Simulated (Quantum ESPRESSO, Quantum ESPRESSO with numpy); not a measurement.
## MgSe: Seebeck coefficient, 300 K against p-type doping, fitted and tested on a withheld row

The database entry behind the starting cell differs from later determinations by our own check (0.1 to 0.3 % short, probably kX units), so it need not match the best structure at ambient conditions.

System: MgSe, 1 Mg and 1 Se in the cell, space group Fm-3m. Cell as run: a = 3.854, b = 3.854, c = 3.854 Å, angles 60.0, 60.0, 60.0°, 2 atoms. From the study “Carriers in MgSe”.

Method: DFT PBEsol, scalar-relativistic, plane waves, PseudoDojo norm-conserving pseudopotentials (Quantum ESPRESSO 7.5). Settings shared by all rows: cutoff 86 Ry. The valence top is 3-fold degenerate, so holes have several branches whose masses depend on direction. Spin–orbit coupling, left out here, would split a branch off, which lowers the hole density of states and the p-type Seebeck coefficient. Semilocal functionals usually give gaps that are too small, and light masses that are too light along with them. Spin–orbit coupling is left out, which can shift and split bands of the heavier elements.

Mean of the diagonal.

Computed values, one withheld:

| p-type doping (cm⁻³) | Seebeck coefficient, 300 K (μV/K) |
| --- | --- |
| 1.000e17 | 844.1 |
| 1.000e18 | 645.7 |
| 3.000e18 | ? |
| 1.000e19 | 447.6 |
| 3.000e19 | 353.5 |
| 1.000e20 | 252.2 |
| 3.000e20 | 165.0 |
| 1.000e21 | 88.0 |

Fit the rows given and predict the Seebeck coefficient, 300 K at p-type doping = 3.000e18 cm⁻³.

**Law.** For a non-degenerate semiconductor the Seebeck coefficient moves by (k/e) ln 10 = 198 μV/K for each decade of carriers, a straight line in log10 n. Only rows with |S| over 200 μV/K (a picked bound, near the onset of degeneracy) and past any maximum of |S| are used. In symbols, S = c0 + c1 log10 n, with Seebeck coefficient, 300 K in μV/K.

**Fit.** Least squares on 5 rows: the means are 18.6954 for log10 n and 508.62 for the value; the sums about the means are Sxx = 5.76362 and Sxy = -1138.45. So c1 = Sxy/Sxx = -197.524 and c0 = 508.62 − c1 × 18.6954 = 4201.4.

| p-type doping (cm⁻³) | log10 n | computed | fit | computed − fit |
| --- | --- | --- | --- | --- |
| 1.000e17 | 17 | 844.1 | 843.49 | 0.61 |
| 1.000e18 | 18 | 645.7 | 645.97 | -0.27 |
| 1.000e19 | 19 | 447.6 | 448.44 | -0.84 |
| 3.000e19 | 19.477 | 353.5 | 354.23 | -0.73 |
| 1.000e20 | 20 | 252.2 | 250.92 | 1.28 |

The slope is -198 μV/K a decade, 100 % of the non-degenerate 198.

**Prediction.** At p-type doping = 3.000e18 cm⁻³, log10 n = 18.477, so the law predicts 551.75 μV/K. The computed value is 551.1 μV/K, 0.65 below the prediction (0.1 % of it). The row lies between fitted rows, so this is an interpolation. The miss is smaller than the rms residual of the fit, 0.81.

Wall times in the study that this comes from, which may hold more runs than are used here (Quantum ESPRESSO's pw.x, PBEsol, MgSe, 2 atoms, cutoff 86 Ry), all on 4 MPI ranks of Intel Xeon 6975P-C (Granite Rapids), shared host:

| run | k-mesh | dense mesh | wall time |
| --- | --- | --- | --- |
| SCF | 6×6×6 | – | 2.8 s |
| SCF | 8×8×8 | – | 5.9 s |
| states at fixed density | 20×20×20 | 20×20×20 | 22 s |
| bands at fixed density | – | – | 14 s |

Each time is that of one step. Some steps read the files of earlier runs, which need not all be listed here.

[Hosts, paths, dates, database ids (printed as entryN), source tags and the programs' standing remarks are cut or masked in the printed files.]
